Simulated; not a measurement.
# Band gap of P (layers cut from the bulk crystal) from density functionals to GW

Aim: the gap of P (layers cut from the bulk crystal) at several levels of theory on one structure, with the time that each takes.

Calculated with an electronic-structure code; density functionals, hybrids and G0W0, plane waves, PAW.

## (1) The starting structure

The cell holds 4 atoms: 4 P. Cell: a = 4.440 Å, b = 3.297 Å, c = 27.400 Å, α = 90.0°, β = 90.0°, γ = 90.0°. It derives from P. Vacuum lies along c.

The structure was relaxed with PBE-D3(BJ). The runs that relaxed it are not among those shown. The default PAW set here is soft_1. Its files were made with PBE. The Coulomb interaction is cut off across the vacuum.

## (2) PBE on the 4×6×1 mesh

Levels along a band path, at the cheap level, show where the edges lie and whether the meshes to come will hold them.

This step: DFT, PBE, plane waves, PAW.

input.yaml

```yaml
crystal:
  lattice:
    - [4.4396593299, 0.0, 0.0]
    - [0.0, 3.2973472277, 0.0]
    - [0.0, 0.0, 27.4]
  atoms:
    - { symbol: P, position: [0.4175149717, 0.3983795, 0.4612761587] }
    - { symbol: P, position: [0.0824850283, 0.8983795, 0.4612761587] }
    - { symbol: P, position: [0.9175149717, 0.8983795, 0.5387238413] }
    - { symbol: P, position: [0.5824850283, 0.3983795, 0.5387238413] }
  periodic: [true, true, false]
kpoints:
  mp_grid: { grid: [4, 6, 1] }
  band_path:
    path: [[0, 0, 0], [0.5, 0, 0], [0.5, 0.5, 0], [0, 0.5, 0], [0, 0, 0]]
    npoints: 10
hamiltonian:
  xc: pbe
  pseudopotentials: { kind: paw, paw: { folder: "./paw" } }
scf:
  occupations: { method: fermi_dirac, width: 0.02 }
  n_extra_bands: 5
output:
  eigenvalues: true
  write_density: true
  write_potential: true
  elf: true
  volumetric_format: npy
```

Run with:

```bash
> dft run input.yaml --threads 3 --pin off --max-ram 92160MiB --backend cuda --events-out ev --progress --plain --runs-dir out --devices 1 --max-vram 13GiB
```

Numbers of over 12 decimals in the logs are rounded to 6 here.

Log:

```text
scf.n_extra_bands = 5 over 10 filled bands (N_el = 20.0): the run solves 15 bands
GPUs: using 1 of 1 available (devices: 1).
Engine: dft, x86_64-unknown-linux-gnu
Pseudopotentials: kind: paw
Pseudopotential: P, paw, valence charge 5, recommended cutoff 420 eV (normal), <dir>
Functional definition: PBE
  parameter kappa = 0.804
  parameter beta = 0.066725
  exchange = pbe_x(kappa = kappa, mu = beta*pi^2/3)
  correlation = pbe_c(beta = beta)
device memory: the entry about to start is reckoned to put 1.7 GiB on a device that reports 69.2 GiB free (of which the cap on the GPU budget leaves the run 13.0 GiB)
GPU FFT provider: cuFFT
GPU libraries: cuBLAS 13.8.2, cuFFT 12.4.0, cuSOLVER 12.3.4
Crystal: 4 atoms, lattice volume = 401.111 Å³
Basis set: ecut = 420 eV, 7891 PW (Γ)
Bands: 15, of which v1, the nominal top of the filled ones, is band 10 counted from 1 (9 counted from 0)
Symmetry: 8 space group operations
Space group: Pmna (ITA 53), of the structure as read, at distance tolerance 7.4e-5 Å
k-points: 12 of 24
Non-local potential: P, projectors of the file, l = 0: 2, l = 1: 2, l = 2: 1
PAW form: soft (Blöchl's): semilocal exchange-correlation on the pseudo side does not see the compensation charge
PAW one-centre angular grid: P, 110 points (default); XC on 64 Gauss nodes
Initial density: superposition of atomic densities (neutral atoms: chi_scale 0, normalization atom)
Initial wavefunctions: pseudopotential atomic-orbital guess
GPU buffer pool allocated for 138240 grid points (all kernels)
GPU transforms: local potential and band sums: pruned to the plane-wave sphere, on 30×24×192
Functional: x = pbe(κ = 0.804, μ = 0.219515), c = pbe(β = 0.066725)
SCF iter   1: F=—  HF=-3022.824752 eV  |F-HF|=—  |Δ(HF+E_count)|=         —  Δρ=1.74e-2  dr2=9.01e-1  ethr=3.10e-3  ⟨swp⟩=17.3  Hψ=2394  notcnv=0
preconditioner: auto → Resta (q_TF=auto, 1.655 Å⁻¹)  ε∞=1.8  [insulator: Δε(μ)=0.891 eV  Ē_g=9.322 eV  σ=0.020 eV  W_gap=1.00  n_scr=28 (ndim 8)  ℏωp=8.3 eV  f_vac=0.742  D(μ)=0.00/eV (n_scr^D=0)  ε∞_Penn≈1.8  vacuum switching on, ρ_ref=6.3e-3 e/Å³]
SCF iter   2: F=—  HF=-3022.647699 eV  |F-HF|=—  |Δ(HF+E_count)|=   1.77e-1  Δρ=8.96e-3  dr2=2.27e-1  ethr=3.10e-3  ⟨swp⟩=1.4  Hψ=281  notcnv=0
SCF iter   3: F=—  HF=-3022.613390 eV  |F-HF|=—  |Δ(HF+E_count)|=   3.43e-2  Δρ=1.03e-3  dr2=5.16e-3  ethr=1.13e-3  ⟨swp⟩=3.8  Hψ=392  notcnv=0
SCF iter   4: F=—  HF=-3022.610983 eV  |F-HF|=—  |Δ(HF+E_count)|=   2.41e-3  Δρ=2.39e-4  dr2=4.39e-4  ethr=2.58e-5  ⟨swp⟩=3.5  Hψ=524  notcnv=0
SCF iter   5: F=—  HF=-3022.610946 eV  |F-HF|=—  |Δ(HF+E_count)|=   3.69e-5  Δρ=1.10e-4  dr2=7.83e-5  ethr=2.19e-6  ⟨swp⟩=3.2  Hψ=373  notcnv=0
SCF iter   6: F=—  HF=-3022.610911 eV  |F-HF|=—  |Δ(HF+E_count)|=   3.54e-5  Δρ=1.31e-5  dr2=7.88e-7  ethr=3.91e-7  ⟨swp⟩=3.0  Hψ=372  notcnv=0
SCF iter   7: F=—  HF=-3022.610911 eV  |F-HF|=—  |Δ(HF+E_count)|=   7.28e-7  Δρ=4.23e-6  dr2=1.39e-7  ethr=5.00e-10  ⟨swp⟩=9.1  Hψ=998  notcnv=0
SCF iter   8: F=-3022.610911 eV  HF=-3022.610911 eV  |F-HF|=8.04e-10  |Δ(HF+E_count)|=   3.18e-8  Δρ=4.18e-7  dr2=1.32e-9  ethr=5.00e-10  ⟨swp⟩=2.6  Hψ=379  notcnv=0
SCF 1 converged in 8 iterations: F = -3022.610911 eV  dr2 = 1.32e-9
[...]
device memory: the entry about to start is reckoned to put 3.0 GiB on a device that reports 71.4 GiB free (of which the cap on the GPU budget leaves the run 13.0 GiB)
NSCF: frozen V_eff on 41 k-points, pencils in batches of 32, up to order 68
WARN: The output density's exchange-correlation potential varies sharply where the density is thin. Do not read a vacuum level from v_tot or v_xc, or from such a field of the output density. On a cell that repeats whose density bears no net charge and no dipole along the vacuum's axis use v_es (v_loc + v_h of the components); under efield.dipole_correction with no amplitude use v_es + v_field, which holds any externa [...]
SCF converged after 8 iterations
Free energy (F): -3022.610911 eV
Harris-Foulkes:  -3022.610911 eV  (|F-HF|=8.04e-10)
Internal energy: -3022.610911 eV  (E = F + TS)
E sigma→0 (E₀):  -3022.610911 eV
Fermi energy:    -4.542415 eV
--- Per-component energies (eV) ---
  E_band       = -222.417608
  E_kinetic    = 273.411202
  E_local      = -13751.125206  (includes V_loc(G=0)·N_el)
  E_nonlocal   = 130.265406
  E_hartree    = 6699.045587
  E_xc         = -290.313580
  E_vxc        = -242.281048  (∫ρ·V_xc dr)
  E_paw        = -2232.620133  (= ΣΔE_a)
  E_vpaw       = -30.781054  (= ΣTr[D̂ρ^β])
  E_aug_tail   = -0.000001  (compensation charges beyond the density's cutoff)
  E_ewald      = 6148.725814
  E_smearing   = -0.000000  (= −TS)
  E_closure    = -0.000000  (closes the sum)
  Σ components = -3022.610911   (vs F -3022.610911, Δ=0.00e0)
--- Band table (eV; the first three rows and the last of 12) ---
  k-point 0: bands = [... 6 lower, -8.3918, -6.7811, -6.6930, -4.9102, -4.1747, -3.3679, -2.2188, -1.4751, ... 1 higher]
  k-point 1: bands = [... 6 lower, -9.3157, -7.7687, -6.6423, -5.0576, -3.8573, -2.8787, -1.0948 (-1.0948°), -0.7389, ... 1 higher]
  k-point 2: bands = [... 6 lower, -8.5095, -7.7089, -6.7829, -5.8919, -3.9359, -3.0049, -2.7303, -2.2379, ... 1 higher]
  k-point 11: bands = [... 6 lower, -9.7725, -9.7725, -6.2127, -6.2127, -2.5119, -2.5119, -0.6695, -0.6695, ... 1 higher]
  ° read free of the cell's end (the report's vacuum.weakly_bound_levels)
```

Wall time 18 s (1 × NVIDIA H100 80GB HBM3 (shared by 6 runs) with 3 threads of AMD EPYC 7R13 (Zen 3), shared host); peak memory 0.97 GiB; 3.6 s of CPU time.

In the SCF lines HF is the Harris–Foulkes energy and dr2 the Hartree energy of the density residual, in eV; the loop may stop once dr2 is under the threshold and the program's other checks hold. Hψ counts applications of the Hamiltonian.

Numbers from this step:

| Item | Value |
| --- | --- |
| filled bands | 10 |
| gap | 0.7343 eV |
| valence top at | k = (0.000, 0.050, 0.000) |
| conduction bottom at | Γ |
| least direct gap | 0.7355 eV |
| cell height | 27.4 Å |
| thickness between outer atoms | 2.122 Å |
| ionisation potential (top face) | 4.909 eV |
| electron affinity (top face) | 4.175 eV |

The gap is indirect, with the least direct gap 0.001 eV higher.

## (3) r2SCAN on the 6×8×1 mesh

The meta-GGA depends on the orbitals through the kinetic-energy density, which usually opens the gap somewhat.

This step: DFT, r2SCAN, plane waves, PAW.

input.yaml, the sections that differ from step 2:

```yaml
kpoints:
  mp_grid: { grid: [6, 8, 1] }
  band_path:
    path:
      - [0.0, 0.0, 0.0]
      - [0.5, 0.0, 0.0]
      - [0.5, 0.5, 0.0]
      - [0.0, 0.5, 0.0]
      - [0.0, 0.05, 0.0]
    npoints: 1
hamiltonian:
  xc: r2scan
  pseudopotentials: { kind: paw, paw: { folder: "./paw" } }
scf:
  occupations: { method: fixed }
  n_extra_bands: 5
# crystal, output: as in step 2
```

Log:

```text
[...]
GPUs: using 1 of 1 available (devices: 1).
[...]
GPU FFT provider: cuFFT
GPU libraries: cuBLAS 13.8.2, cuFFT 12.4.0, cuSOLVER 12.3.4
Crystal: 4 atoms, lattice volume = 401.111 Å³
Basis set: ecut = 500 eV, 10067 PW (Γ), exchange–correlation on 144×100×800 points (64 copies of the dense FFT grid, shifted against one another)
Bands: 15, of which v1, the nominal top of the filled ones, is band 10 counted from 1 (9 counted from 0)
Symmetry: 8 space group operations
[...]
k-points: 20 of 48
[...]
GPU buffer pool allocated for 180000 grid points (all kernels)
[...]
SCF iter   1: F=—  HF=-3036.450442 eV  |F-HF|=—  |Δ(HF+E_count)|=         —  Δρ=1.75e-2  dr2=8.32e-1  dr2_τ=4.71e-2  ethr=3.10e-3  ⟨swp⟩=7.8  Hψ=2298  notcnv=0  defer=59
[...]
SCF iter   9: F=-3036.495405 eV  HF=-3036.495405 eV  |F-HF|=1.71e-9  |Δ(HF+E_count)|=   6.63e-8  Δρ=6.85e-7  dr2=2.96e-9  dr2_τ=8.24e-11  ethr=5.00e-10  ⟨swp⟩=20.9  Hψ=2683  notcnv=0
SCF 1 converged in 9 iterations: F = -3036.495405 eV  dr2 = 2.96e-9
[...]
NSCF: frozen V_eff on 5 k-points
[...]
SCF converged after 9 iterations
Free energy (F): -3036.495405 eV
[...]
Internal energy: -3036.495405 eV  (E = F + TS)
E sigma→0 (E₀):  -3036.495405 eV
Fermi energy:    -5.089212 eV
[...]
--- Band table (eV; the first three rows and the last of 20) ---
  k-point 0: bands = [... 6 lower, -8.7717, -7.0260, -6.9812, -5.0892, -4.1861, -3.2697, -2.0972, -1.4414, ... 1 higher]
  k-point 1: bands = [... 6 lower, -9.6483, -7.8299, -6.9431, -5.1508, -3.9978, -2.3586, -1.8153, -0.8436, ... 1 higher]
  k-point 2: bands = [... 6 lower, -9.3168, -8.2050, -6.8706, -5.5808, -3.6185, -3.4470, -1.5243, -1.1736, ... 1 higher]
  k-point 19: bands = [... 6 lower, -10.1193, -10.1193, -6.4660, -6.4660, -2.4407, -2.4407, -0.5488, -0.5488, ... 1 higher]
```

Run time: 18 s. Hardware: 1 × NVIDIA H100 80GB HBM3 (shared by 6 runs) with 3 threads; peak memory 1.5 GiB.

This step gave:

```
gap                             : 0.9030 eV
valence top at                  : k = (0.000, 0.050, 0.000)
conduction bottom at            : Γ
least direct gap                : 0.9031 eV
cell height                     : 27.40 Å
thickness between outer atoms   : 2.122 Å
ionisation potential (top face) : 5.089 eV
electron affinity (top face)    : 4.186 eV
```

The gap stands +0.17 eV against PBE.

## (4) HSE06 on the 4×6×1 mesh

HSE06 mixes in a quarter of exact exchange at short range. Exchange couples all pairs of k points, which makes a full band path dear, so levels are read on the mesh and at chosen points.

This step: DFT, HSE06, plane waves, PAW.

Changes to input.yaml since step 3:

```diff
@@ -12,3 +12,3 @@
 kpoints:
-  mp_grid: { grid: [6, 8, 1] }
+  mp_grid: { grid: [4, 6, 1] }
   band_path:
@@ -22,3 +22,3 @@
 hamiltonian:
-  xc: r2scan
+  xc: hse06
   pseudopotentials: { kind: paw, paw: { folder: "./paw" } }
@@ -27,7 +27,4 @@
   n_extra_bands: 5
+  convergence: { dr2_threshold: 1.0e-10 }
 output:
   eigenvalues: true
-  write_density: true
-  write_potential: true
-  elf: true
-  volumetric_format: npy
```

Log:

```text
[...]
GPUs: using 1 of 1 available (devices: 1).
[...]
davidson cushion auto → on  (no smearing: the cushion is to keep the highest requested band from converging to the state above it; pin scf.eigensolver.cushion to override)
[...]
GPU FFT provider: cuFFT
GPU libraries: cuBLAS 13.8.2, cuFFT 12.4.0, cuSOLVER 12.3.4
Crystal: 4 atoms, lattice volume = 401.111 Å³
Basis set: ecut = 420 eV, 7891 PW (Γ)
[...]
k-point 0: bands = [... 6 lower, -9.1389, -7.3957, -7.2756, -5.3511, -3.9405, -3.0653, -1.7519, -0.9429, ... 1 higher]
  k-point 1: bands = [... 6 lower, -10.2224, -8.4505, -7.2550, -5.5166, -3.5930, -2.5313, -0.6099, -0.1733, ... 1 higher]
  k-point 2: bands = [... 6 lower, -9.3154, -8.4304, -7.4096, -6.4138, -3.7145, -2.6449, -2.3941, -1.8718, ... 1 higher]
  k-point 11: bands = [... 6 lower, -10.7084, -10.7084, -6.8033, -6.8033, -2.1568, -2.1568, -0.1211, -0.1211, ... 1 higher]
  the weakly bound empty levels are not read free of the cell's end (exact_exchange)
[key lines of the parts left out:]
Free energy (F): -3024.407665 eV
Fermi energy:    -5.351137 eV
```

The job ended after 39 s (1 × NVIDIA H100 80GB HBM3 (shared by 6 runs) with 3 threads; peak memory 1.8 GiB; 18 s of CPU time).

Numbers from this step:

* gap: 1.411 eV
* valence top at: Γ
* conduction bottom at: Γ
* least direct gap: 1.411 eV
* ionisation potential (top face): 5.351 eV
* electron affinity (top face): 3.940 eV

The gap stands +0.68 eV against PBE.

## (5) PBE0 on the 4×6×1 mesh

PBE0 differs from HSE06 by long-range exchange, so the pair shows what that tail is worth.

This step: DFT, PBE0, plane waves, PAW.

Changes to input.yaml since step 4:

```diff
@@ -22,3 +22,3 @@
 hamiltonian:
-  xc: hse06
+  xc: pbe0
   pseudopotentials: { kind: paw, paw: { folder: "./paw" } }
@@ -27,4 +27,7 @@
   n_extra_bands: 5
-  convergence: { dr2_threshold: 1.0e-10 }
 output:
   eigenvalues: true
+  write_density: true
+  write_potential: true
+  elf: true
+  volumetric_format: npy
```

Log:

```text
[...]
GPUs: using 1 of 1 available (devices: 1).
[...]
GPU FFT provider: cuFFT
GPU libraries: cuBLAS 13.8.2, cuFFT 12.4.0, cuSOLVER 12.3.4
Crystal: 4 atoms, lattice volume = 401.111 Å³
Basis set: ecut = 420 eV, 7891 PW (Γ)
Bands: 15, of which v1, the nominal top of the filled ones, is band 10 counted from 1 (9 counted from 0)
Symmetry: 8 space group operations
[...]
k-points: 12 of 24
[...]
k-point 0: bands = [... 6 lower, -9.5189, -7.7891, -7.6333, -5.6990, -3.6013, -2.7187, -1.3974, -0.5675, ... 1 higher]
  k-point 1: bands = [... 6 lower, -10.6448, -8.8259, -7.6340, -5.8671, -3.2481, -2.1833, -0.2386, 0.2010, ... 1 higher]
  k-point 2: bands = [... 6 lower, -9.7141, -8.8043, -7.7849, -6.7825, -3.3815, -2.2854, -2.0411, -1.5066, ... 1 higher]
  k-point 11: bands = [... 6 lower, -11.1317, -11.1317, -7.1770, -7.1770, -1.8030, -1.8030, 0.2638, 0.2638, ... 1 higher]
  the weakly bound empty levels are not read free of the cell's end (exact_exchange)
[key lines of the parts left out:]
Free energy (F): -3025.122224 eV
Fermi energy:    -5.699004 eV
```

Wall time 36 s (1 × NVIDIA H100 80GB HBM3 (shared by 6 runs) with 3 threads); peak memory 1.8 GiB.

Numbers from this step:

| Item | Value |
| --- | --- |
| gap | 2.098 eV |
| valence top at | Γ |
| conduction bottom at | Γ |
| least direct gap | 2.098 eV |
| ionisation potential (top face) | 5.699 eV |
| electron affinity (top face) | 3.601 eV |

The gap stands +1.36 eV against PBE.

(Continued in part 2 of 2.)

[Paths, hosts, dates, memory and timing lines, banners, echoed tables and standing remarks are left out of the program output.]

[Logs are printed without paths, hosts, clocks, repeated set-up lines and the standing remarks that a program may print on its own settings, such as how far it seeks lower states.]

[Runs of the session that timed out or met a known fault of the program may be left out.]

[Cells called generated may have been cut or substituted from an entry of the Crystallography Open Database or the Materials Project.]

[Hosts, paths, dates, database ids (printed as entryN), source tags and the programs' standing remarks are cut or masked in the printed files.]
